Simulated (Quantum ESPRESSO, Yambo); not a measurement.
Two runs on BAs (F-43m).

Symmetry: F-43m, No. 216, cubic system. Conventional cell: a = 4.777 Å, b = 4.777 Å, c = 4.777 Å, α = 90.00°, β = 90.00°, γ = 90.00°. Nearest to B lie 4 As at 2.07 Å. Nearest to As lie 4 B at 2.07 Å. Farther neighbours are not listed.

```
B As
1.0
     0.00000    2.38850    2.38850
     2.38850    0.00000    2.38850
     2.38850    2.38850    0.00000
B As
1 1
Direct
  0.00000 0.00000 0.00000
  0.25000 0.25000 0.25000
```

The cell and positions come from the Crystallography Open Database and are kept as given unless a step says otherwise.

The first (Yambo, G0W0 on PBE, norm-conserving files, 4×4×4 mesh, 126 bands, screening to 210.9 eV, Godby-Needs plasmon pole) moved the gap on the mesh from 1.45 eV to 1.98 eV.

Question: What gap does the second give (Yambo, evGW0 on PBE, norm-conserving files, 4×4×4 mesh, 126 bands, screening to 210.9 eV, Godby-Needs plasmon pole, carried to self-consistency)?

2.04 eV, that is +0.06 eV from the first. Updating the levels in G widens the gap a little.

A denser mesh or path gives a starting gap of 1.21 eV: the GW mesh misses a band edge, so its gaps are not the fundamental one.

The 4×4×4 mesh is coarse for this cell, which bears on the long-range parts of exchange and screening.

Measured cost of this study's runs, whether or not they are used above (PBE, BAs, 2 atoms, cutoff 100 Ry), all on 4 MPI ranks of Arm Neoverse V1, shared host:

| program | run | k-mesh | bands | wall time |
| --- | --- | --- | --- | --- |
| Quantum ESPRESSO's pw.x | SCF | 8×8×8 | – | 11 s |
| Quantum ESPRESSO's pw.x | states at fixed density | 4×4×4 | 126 | 7.7 s |

Each time is that of one step. Some steps read the files of earlier runs, which need not all be listed here.

[Paths, hosts, dates, memory and timing lines, banners, echoed tables and standing remarks are left out of the program output.]

[Logs are printed without paths, hosts, clocks, repeated set-up lines and the standing remarks that a program may print on its own settings, such as how far it seeks lower states.]

[Runs of the session that timed out or met a known fault of the program may be left out.]

[Hosts, paths, dates, database ids (printed as entryN), source tags and the programs' standing remarks are cut or masked in the printed files.]

[This study's Quantum ESPRESSO runs used version 7.5.]
